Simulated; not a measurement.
**Cost against accuracy in the optics of Li3SCl (model structure)**

How far do the settings move the optical read-outs of Li3SCl (model structure)? The structure is a model built here, which may or may not match a known phase. It was built so: All Br replaced by Cl and O replaced by S in the Pm-3m structure of Li3BrO.

Method: DFT, PBE, plane-wave PAW, default files, scalar-relativistic, independent-particle optical response without local fields.

### 1. Starting point

It takes space group Pm-3m (No. 221, cubic). Conventional cell: a = 4.190 Å, b = 4.190 Å, c = 4.190 Å, α = 90.00°, β = 90.00°, γ = 90.00°. Nearest to Cl lie 12 Li at 2.96 Å. Nearest to S lie 6 Li at 2.10 Å. Li has 2 S at 2.10 Å and 4 Cl at 2.96 Å and 8 Li at 2.96 Å nearest. All Br replaced by Cl and O replaced by S in the Pm-3m structure of Li3BrO. Farther neighbours and most contacts between anions are not listed.

### 2. Relaxation

Spectra hang on bond lengths, so the cell is first brought to its minimum.

This step: DFT, PBE, plane-wave PAW, default files, scalar-relativistic, relaxation.

File input.yaml:

```yaml
crystal:
  lattice:
    - [4.19048842, 0.0, 0.0]
    - [0.0, 4.19048842, 0.0]
    - [0.0, 0.0, 4.19048842]
  atoms:
    - { symbol: Cl, position: [0.5, 0.5, 0.5] }
    - { symbol: S, position: [0.0, 0.0, 0.0] }
    - { symbol: Li, position: [0.0, 0.0, 0.5] }
    - { symbol: Li, position: [0.0, 0.5, 0.0] }
    - { symbol: Li, position: [0.5, 0.0, 0.0] }
kpoints:
  mp_grid: { grid: [5, 5, 5] }
scf:
  occupations: { method: fermi_dirac, width: 0.05 }
hamiltonian:
  xc: pbe
  pseudopotentials: { kind: paw }
output:
  forces: true
  stress: true
relax:
  f_tol: 0.02
  max_steps: 50
  cell: {}
```

Launch:

```
$ dft run input.yaml --threads 2 --pin off --max-ram 5120MiB --backend cpu --events-out ev --progress --plain --runs-dir out
```

Numbers of over 12 decimals in the logs are rounded to 6 here.

The log of the run:

```text
Engine: dft, aarch64-unknown-linux-gnu
Pseudopotentials: kind: paw
Pseudopotential: Cl, paw, valence charge 7, recommended cutoff 420 eV (normal), Cl.paw
Pseudopotential: S, paw, valence charge 6, recommended cutoff 420 eV (normal), S.paw
Pseudopotential: Li, paw, valence charge 3, recommended cutoff 420 eV (normal), Li.paw
Functional definition: PBE
  parameter kappa = 0.804
[...]
F+E_penalty+E_count = -2602.49232380 eV   max|allowed force component| = 1.339e-30 eV/Å   (the final SCF, on the basis selected at the relaxed cell)
  cell:  # Å, volume = 96.7965 Å³
    - [4.591485, 0, 0]
    - [0, 4.591485, 0]
    - [0, 0, 4.591485]
  atoms:
    - { symbol: Cl, position: [0.5, 0.5, 0.5] }
    - { symbol: S, position: [0, 0, 0] }
    - { symbol: Li, position: [0, 0, 0.5] }
    - { symbol: Li, position: [0, 0.5, 0] }
    - { symbol: Li, position: [0.5, 0, 0] }
[key lines of the parts left out:]
SCF converged after 5 iterations
Free energy (F): -2602.492324 eV
Fermi energy:    2.906118 eV
P = ⅓ Tr σ = 0.0021 GPa (0.021 kbar)
```

Run time: 4.5 s. Hardware: 2 threads of Arm Neoverse V1, shared host; peak memory 0.33 GiB.

Relaxation path:

```tsv
step	energy less that of the first step (eV)	largest force component (eV/Å)	pressure (GPa)	volume (Å³)
1	0.0000	0.0000	13.50	73.59
2	-0.5583	0.0000	5.85	83.17
3	-0.7571	0.0000	1.45	92.34
4	-0.7750	0.0000	0.25	95.80
5	-0.7756	0.0000	0.00	96.61
6*	-0.7782	0.0000	0.06	96.61
7	-0.7782	0.0000	0.00	96.80
8*	-0.7782	0.0000	0.00	96.80
```

Relaxation steps marked * repeat the geometry before them on a plane-wave basis chosen anew for their cell, so energy and pressure can jump there.

Forces are held to the 48 operations that the run works with; a distortion that breaks them can't arise in this run.

```tsv
conventional cell, symmetrised	before	after	change
a (Å)	4.190	4.591	+9.6 %
b (Å)	4.190	4.591	+9.6 %
c (Å)	4.190	4.591	+9.6 %
volume (Å³/atom)	14.72	19.36	+31.5 %
```

The relaxed structure:

```xyz
5
Lattice="4.5915 0.0000 0.0000 0.0000 4.5915 0.0000 0.0000 0.0000 4.5915" Properties=species:S:1:pos:R:3 pbc="T T T"
Cl    2.2957    2.2957    2.2957
S     0.0000    0.0000    0.0000
Li    0.0000    0.0000    2.2957
Li    0.0000    2.2957    0.0000
Li    2.2957    0.0000    0.0000
```

The relaxation ends with a pressure of 0.00 GPa.

### 3. Spectrum

With the density converged, the vertical transitions are summed over the zone.

This step: DFT, PBE, plane-wave PAW, default files, scalar-relativistic, independent-particle optical response without local fields.

File input.yaml:

```yaml
crystal:
  lattice:
    - [4.5914851977, 0.0, 0.0]
    - [0.0, 4.5914851977, 0.0]
    - [0.0, 0.0, 4.5914851977]
  atoms:
    - { symbol: Cl, position: [0.5, 0.5, 0.5] }
    - { symbol: S, position: [0.0, 0.0, 0.0] }
    - { symbol: Li, position: [0.0, 0.0, 0.5] }
    - { symbol: Li, position: [0.0, 0.5, 0.0] }
    - { symbol: Li, position: [0.5, 0.0, 0.0] }
kpoints:
  mp_grid: { grid: [5, 5, 5] }
scf:
  occupations: { method: fixed }
hamiltonian:
  xc: pbe
  pseudopotentials: { kind: paw }
output:
  optics:
    e_range: [0, 40]
    de: 0.05
    sigma: 0.1
    nscf_kmesh: { grid: [6, 6, 6] }
    bands: auto
```

The log of the run:

```text
[...]
Crystal: 5 atoms, lattice volume = 96.796 Å³
Basis set: ecut = 420 eV, 1863 PW (Γ)
Bands: 16, of which v1, the nominal top of the filled ones, is band 11 counted from 1 (10 counted from 0)
[...]
k-points: 10 of 125
[...]
SCF 1 converged in 8 iterations: F = -2602.492620 eV  dr2 = 2.38e-12
[...]
SCF converged after 8 iterations
Free energy (F): -2602.492620 eV
[...]
Fermi energy:    0.778439 eV
[...]
(head of the table of spectra)
# eps_inf(xx yy zz) = 3.484747 3.484747 3.484747
# eps_inf_bands = all
# eps_inf_summed_bands(xx yy zz) = 3.476032 3.476032 3.476032
# eps_inf_completed(xx yy zz) = 3.484747 3.484747 3.484747
# k_sum = mesh_cells
# eps2_relative_error = 0.0008
# eps_inf_relative_error = 0.0037
# f_sum_n_eff(xx yy zz) = 16.032191 16.032191 16.032191 of n_electrons = 22.000000
# f_sum_n_eff_momentum_only(xx yy zz) = 18.762319 18.762319 18.762319
# n_bands = 61
# n_bands_set_by = photon_energy
# valid_up_to_ev = 31.329780
# evaluated_top_ev = 80.100000
# all_electron_strengths = true
# band_completion = completed
# lanczos_steps = 6
# wanted_up_to_ev = 23.020792
# change_inside_cells = 0.0001 (estimated)
```

It took 22 s on 2 threads; peak memory 0.7 GiB.

Read-outs, printed or worked out from the files:

```
electronic dielectric constant ε∞, mean over x, y and z (by symmetry where fewer were run) : 3.485
absorption onset, first axis (α over 10⁴ cm⁻¹, or the direct gap if that lies higher)      : 4.162 eV
main peak of Im epsilon, first axis                                                        : 7.927 eV
centre of weight of the strongest loss peak in the window                                  : 19.52 eV
least direct gap on the mesh                                                               : 4.162 eV
bands summed                                                                               : 61
spectra valid up to                                                                        : 31.33 eV
program's estimate of the k-sum error in Im epsilon                                        : 0.08 %
electrons in the f-sum                                                                     : 16.03
```

The Im ε, any direction has structure finer than the step of the table below, so its rows give means over 1 eV, whole bins alone (the curve runs from 0 to 30.2 eV). Peaks (eV: height): 5.6: 6.31, 6.8: 5.23, 7.9: 6.64, 10.1: 4.51, 11.8: 1.83.

Im ε, any direction against photon energy; means over each step:

```tsv
photon energy (eV)	Im ε, any direction
3	0
4	0.217
5	3.01
6	3.46
7	4.42
8	5.51
9	3.26
10	3.47
11	1.69
12	1.48
13	0.893
14	0.822
15	0.638
16	0.480
17	0.602
18	0.663
19	0.434
20	0.193
21	0.114
22	0.1000
23	0.0762
24	0.0800
25	0.0502
26	0.0418
27	0.0278
28	0.0294
29	0.0160
```

### 4. Denser mesh, 8×8×8

A change of the response mesh tests the sum over the zone.

input.yaml: that of step 3 with these lines changed.

```diff
@@ -23,3 +23,3 @@
     sigma: 0.1
-    nscf_kmesh: { grid: [6, 6, 6] }
+    nscf_kmesh: { grid: [8, 8, 8] }
     bands: auto
```

The log of the run:

```text
[...]
Crystal: 5 atoms, lattice volume = 96.796 Å³
Basis set: ecut = 420 eV, 1863 PW (Γ)
Bands: 16, of which v1, the nominal top of the filled ones, is band 11 counted from 1 (10 counted from 0)
[...]
k-points: 10 of 125
[...]
SCF 1 converged in 8 iterations: F = -2602.492620 eV  dr2 = 2.38e-12
[...]
SCF converged after 8 iterations
Free energy (F): -2602.492620 eV
[...]
Fermi energy:    0.778439 eV
[...]
(head of the table of spectra)
# eps_inf(xx yy zz) = 3.484924 3.484924 3.484924
# eps_inf_bands = all
# eps_inf_summed_bands(xx yy zz) = 3.476214 3.476214 3.476214
# eps_inf_completed(xx yy zz) = 3.484924 3.484924 3.484924
# k_sum = mesh_cells
# eps2_relative_error = 0.0004
# eps_inf_relative_error = 0.0037
# f_sum_n_eff(xx yy zz) = 16.031577 16.031577 16.031577 of n_electrons = 22.000000
# f_sum_n_eff_momentum_only(xx yy zz) = 18.761666 18.761666 18.761666
# n_bands = 61
# n_bands_set_by = photon_energy
# valid_up_to_ev = 31.329780
# evaluated_top_ev = 80.150000
# all_electron_strengths = true
# band_completion = completed
# lanczos_steps = 6
# wanted_up_to_ev = 23.020792
# change_inside_cells = 0.0001 (estimated)
```

Elapsed: 27 s, on 2 threads; peak memory 0.8 GiB.

Read-outs, printed or worked out from the files:

| Item | Value |
| --- | --- |
| program's estimate of the k-sum error in Im epsilon | 0.04 % |

The Im ε has structure finer than the step of the table below, so its rows give means over 1 eV, whole bins alone (the curve runs from 0 to 30.2 eV). Peaks (eV: height): base run 5.6: 6.31, 6.8: 5.23, 7.9: 6.64, 10.1: 4.51, 11.8: 1.83; denser mesh, 8×8×8 5.6: 6.31, 6.8: 5.22, 7.9: 6.64, 10.1: 4.51, 11.8: 1.83.

The runs together. Im ε against photon energy; means over each step:

```tsv
photon energy (eV)	base run	denser mesh, 8×8×8
3	0	0
4	0.217	0.217
5	3.01	3.01
6	3.46	3.46
7	4.42	4.42
8	5.51	5.51
9	3.26	3.26
10	3.47	3.48
11	1.69	1.69
12	1.48	1.48
13	0.893	0.893
14	0.822	0.822
15	0.638	0.638
16	0.480	0.480
17	0.602	0.602
18	0.663	0.663
19	0.434	0.434
20	0.193	0.193
21	0.114	0.114
22	0.1000	0.1000
23	0.0762	0.0763
24	0.0800	0.0801
25	0.0502	0.0503
26	0.0418	0.0418
27	0.0278	0.0278
28	0.0294	0.0294
29	0.0160	0.0160
```

ε∞ stays at 3.48, the least direct gap stays at 4.16 eV, the onset stays at 4.16 eV and the main peak stays at 7.93 eV, at about the same cost.

### 5. A changed input

In this try the input is made faulty on purpose, to show what that does.

input.yaml: that of step 4 with these lines changed.

```diff
@@ -15,2 +15,3 @@
   occupations: { method: fixed }
+  max_iter: 60
 hamiltonian:
@@ -22,4 +23,5 @@
     de: 0.05
-    sigma: 0.1
-    nscf_kmesh: { grid: [8, 8, 8] }
+    sigma: 0.02
+    nscf_kmesh: { grid: [2, 2, 2] }
     bands: auto
+    kdotp_interpolation: "off"
```

The log of the run:

```text
[...]
Crystal: 5 atoms, lattice volume = 96.796 Å³
Basis set: ecut = 420 eV, 1863 PW (Γ)
Bands: 16, of which v1, the nominal top of the filled ones, is band 11 counted from 1 (10 counted from 0)
Symmetry: 48 space group operations
[...]
k-points: 10 of 125
[...]
SCF iter   1: F=—  HF=-2602.494502 eV  |F-HF|=—  |Δ(HF+E_count)|=         —  Δρ=1.11e-3  dr2=3.33e-3  ethr=1.77e-3  ⟨swp⟩=4.6  Hψ=717  notcnv=0  defer=18
[...]
SCF iter   8: F=-2602.492620 eV  HF=-2602.492620 eV  |F-HF|=6.82e-12  |Δ(HF+E_count)|=  4.41e-10  Δρ=5.25e-8  dr2=2.38e-12  ethr=1.00e-12  ⟨swp⟩=8.4  Hψ=696  notcnv=0
SCF 1 converged in 8 iterations: F = -2602.492620 eV  dr2 = 2.38e-12
[...]
NSCF: frozen V_eff on 4 k-points
WARN: output.optics: on 1 of the rows wanted, those up to 23.021 eV, the energy-loss function is not bounded in the bands left out, and is left empty along some axis. In full: what the bands over the 61 summed would add to eps1, eps2 and the energy-loss function is held between a lower and an upper bound (13 Lanczos steps). eps1, eps2 and their loss function (loss_summed_bands) are given on every row as the summed ba [...]
SCF converged after 8 iterations
Free energy (F): -2602.492620 eV
[...]
Internal energy: -2602.492620 eV  (E = F + TS)
E sigma→0 (E₀):  -2602.492620 eV
Fermi energy:    0.778439 eV
[...]
--- Band table (eV; the first three rows and the last of 10) ---
  k-point 0: bands = [... 7 lower, -0.9247, 0.4792, 0.4792, 0.4792, 4.9043, 7.2677, 7.2677, 10.5664, ... 1 higher]
  k-point 1: bands = [... 7 lower, -0.7919, 0.1913, 0.3548, 0.3548, 5.5083, 7.3579, 7.6264, 9.3359, ... 1 higher]
  k-point 2: bands = [... 7 lower, -0.4419, -0.2483, 0.0145, 0.0145, 6.7919, 7.5455, 7.9516, 8.6565, ... 1 higher]
  k-point 9: bands = [... 7 lower, -0.8804, 0.1180, 0.1180, 0.3560, 6.4937, 6.9063, 6.9063, 9.0189, ... 1 higher]
```

Run time: 4.3 s. Hardware: 2 threads; peak memory 0.3 GiB.

The run finished. A setting was moved off its sound value on purpose, so it serves as a test and not as the result.

The fault put into the input: a coarse mesh summed at its points with narrow lines (output.optics.kdotp_interpolation = "off", output.optics.nscf_kmesh.grid = [2, 2, 2] and output.optics.sigma = 0.02).

The cure is to go back to the base run's input.

ε∞ goes from 3.48 to 3.87, the least direct gap stays at 4.16 eV and the centre of weight of the strongest loss peak goes from 19.5 to 20.0 eV, in 19 % of the base run's time. The lines are 0.02 eV wide here and 0.1 eV there, which moves peaks by itself.

The Im ε has structure finer than the step of the table below, so its rows give means over 1 eV, whole bins alone (the curve runs from 0 to 30.2 eV). Peaks (eV: height): sound run 5.6: 6.31, 6.8: 5.23, 7.9: 6.64, 10.1: 4.51, 11.8: 1.83; this run 6.7: 32.9, 7.5: 69.5, 8.2: 26.4, 9.9: 14.7, 10.1: 25.2, 10.5: 18.5, 13.1: 25.2.

The runs together. Im ε against photon energy; means over each step:

```tsv
photon energy (eV)	sound run	this run
3	0	0
4	0.217	1.48
5	3.01	0.0257
6	3.46	0.207
7	4.42	6.79
8	5.51	6.35
9	3.26	1.51
10	3.47	7.14
11	1.69	1.88
12	1.48	0.704
13	0.893	2.72
14	0.822	0.132
15	0.638	0.157
16	0.480	1.18
17	0.602	0.650
18	0.663	0.718
19	0.434	0.488
20	0.193	0.242
21	0.114	0.0757
22	0.1000	0.225
23	0.0762	0.151
24	0.0800	0.0461
25	0.0502	0.0509
26	0.0418	0.0133
27	0.0278	0.0128
28	0.0294	0.0113
29	0.0160	0.0369
```

### 6. Bands of the ground state alone

Against step 3, at the same geometry, the band count changes.

How many empty bands does the window need?

input.yaml: that of step 5 with these lines changed.

```diff
@@ -15,3 +15,3 @@
   occupations: { method: fixed }
-  max_iter: 60
+  n_extra_bands: 9
 hamiltonian:
@@ -23,5 +23,4 @@
     de: 0.05
-    sigma: 0.02
-    nscf_kmesh: { grid: [2, 2, 2] }
-    bands: auto
-    kdotp_interpolation: "off"
+    sigma: 0.1
+    nscf_kmesh: { grid: [6, 6, 6] }
+    bands: scf
```

The log of the run:

```text
[...]
Crystal: 5 atoms, lattice volume = 96.796 Å³
Basis set: ecut = 420 eV, 1863 PW (Γ)
Bands: 20, of which v1, the nominal top of the filled ones, is band 11 counted from 1 (10 counted from 0)
[...]
k-points: 10 of 125
[...]
SCF 1 converged in 8 iterations: F = -2602.492620 eV  dr2 = 5.47e-12
[...]
SCF converged after 8 iterations
Free energy (F): -2602.492620 eV
[...]
Fermi energy:    0.778438 eV
[...]
(head of the table of spectra)
# eps_inf(xx yy zz) = 3.208618 3.208618 3.208618
# eps_inf_bands = summed_by_request
# eps_inf_summed_bands(xx yy zz) = 3.208618 3.208618 3.208618
# k_sum = mesh_cells
# eps2_relative_error = 0.0030
# eps_inf_relative_error = 0.0037
# f_sum_n_eff(xx yy zz) = 9.565098 9.565098 9.565098 of n_electrons = 22.000000
# f_sum_n_eff_momentum_only(xx yy zz) = 11.417199 11.417199 11.417199
# n_bands = 20
# valid_up_to_ev = 9.909590
# loss_band_truncation_warned_of = loss_summed_bands_xx loss_summed_bands_yy loss_summed_bands_zz
# evaluated_top_ev = 57.150000
# all_electron_strengths = true
```

Elapsed: 11 s, on 2 threads; peak memory 0.49 GiB.

Read-outs, printed or worked out from the files:

- electronic dielectric constant ε∞, mean over x, y and z (by symmetry where fewer were run): 3.209
- main peak of Im epsilon, first axis: 7.929 eV
- bands summed: 20
- spectra valid up to: 9.910 eV
- program's estimate of the k-sum error in Im epsilon: 0.3 %
- electrons in the f-sum: 9.565

The runs together. Table of Im ε by photon energy; read off at these points:

```tsv
photon energy (eV)	base run	bands of the ground state alone
3.0	0	0
4.0	0.00221	0.00222
5.0	2.54	2.54
5.6	6.31	6.31
6.0	2.88	2.88
6.8	5.23	5.23
7.0	4.85	4.85
8.0	6.38	6.39
9.0	3.09	3.09
10.0	3.97	-
11.0	1.51	-
11.8	1.83	-
12.0	1.64	-
13.0	0.792	-
14.0	0.830	-
15.0	0.662	-
16.0	0.468	-
17.0	0.614	-
18.0	0.651	-
19.0	0.417	-
20.0	0.173	-
21.0	0.105	-
22.0	0.101	-
23.0	0.0818	-
24.0	0.0883	-
25.0	0.0491	-
26.0	0.0407	-
27.0	0.0274	-
28.0	0.0364	-
29.0	0.0150	-
30.0	0.0118	-
```

ε∞ goes from 3.48 to 3.21, the least direct gap stays at 4.16 eV, the onset stays at 4.16 eV and the main peak stays at 7.93 eV, in 49 % of the base run's time. This run lacks the estimate for the higher bands; the summed bands alone gave 3.48 in the other.

### 7. Cutoff, 250 eV

The plane-wave cutoff bounds the basis of the wave functions.

input.yaml: that of step 6 with these lines changed.

```diff
@@ -15,3 +15,2 @@
   occupations: { method: fixed }
-  n_extra_bands: 9
 hamiltonian:
@@ -19,2 +18,4 @@
   pseudopotentials: { kind: paw }
+basis:
+  ecutwfc: 250
 output:
@@ -25,2 +26,2 @@
     nscf_kmesh: { grid: [6, 6, 6] }
-    bands: scf
+    bands: auto
```

The log of the run:

```text
Warning: basis.ecutwfc = 250 eV is below the records' recommended 420 eV, and the density's cutoff is lower with it unless basis.ecutrho_ratio is high enough to keep the records' density cutoff: compare with a run at a higher cutoff
[...]
Crystal: 5 atoms, lattice volume = 96.796 Å³
Basis set: ecut = 250 eV, 895 PW (Γ)
Bands: 16, of which v1, the nominal top of the filled ones, is band 11 counted from 1 (10 counted from 0)
[...]
k-points: 10 of 125
[...]
SCF 1 converged in 9 iterations: F = -2602.262645 eV  dr2 = 4.75e-13
[...]
SCF converged after 9 iterations
Free energy (F): -2602.262645 eV
[...]
Fermi energy:    0.781160 eV
[...]
(head of the table of spectra)
# eps_inf(xx yy zz) = 3.483550 3.483550 3.483550
# eps_inf_bands = all
# eps_inf_summed_bands(xx yy zz) = 3.475223 3.475223 3.475223
# eps_inf_completed(xx yy zz) = 3.483550 3.483550 3.483550
# k_sum = mesh_cells
# eps2_relative_error = 0.0008
# eps_inf_relative_error = 0.0038
# f_sum_n_eff(xx yy zz) = 16.099184 16.099184 16.099184 of n_electrons = 22.000000
# f_sum_n_eff_momentum_only(xx yy zz) = 18.729803 18.729803 18.729803
# n_bands = 61
# n_bands_set_by = photon_energy
# valid_up_to_ev = 31.388232
# evaluated_top_ev = 80.250000
# all_electron_strengths = true
# band_completion = completed
# lanczos_steps = 4
# wanted_up_to_ev = 23.020792
# change_inside_cells = 0.0001 (estimated)
```

Wall time 16 s (2 threads); peak memory 0.67 GiB.

This step gave:

| Property | Result |
| --- | --- |
| electronic dielectric constant ε∞, mean over x, y and z (by symmetry where fewer were run) | 3.484 |
| absorption onset, first axis (α over 10⁴ cm⁻¹, or the direct gap if that lies higher) | 4.160 eV |
| main peak of Im epsilon, first axis | 7.930 eV |
| centre of weight of the strongest loss peak in the window | 19.56 eV |
| least direct gap on the mesh | 4.160 eV |
| bands summed | 61 |
| spectra valid up to | 31.39 eV |
| program's estimate of the k-sum error in Im epsilon | 0.08 % |
| electrons in the f-sum | 16.10 |

(Continued in part 2 of 2.)

[Logs are printed without paths, hosts, clocks, repeated set-up lines and the standing remarks that a program may print on its own settings, such as how far it seeks lower states.]

[Hosts, paths, dates, database ids (printed as entryN), source tags and the programs' standing remarks are cut or masked in the printed files.]
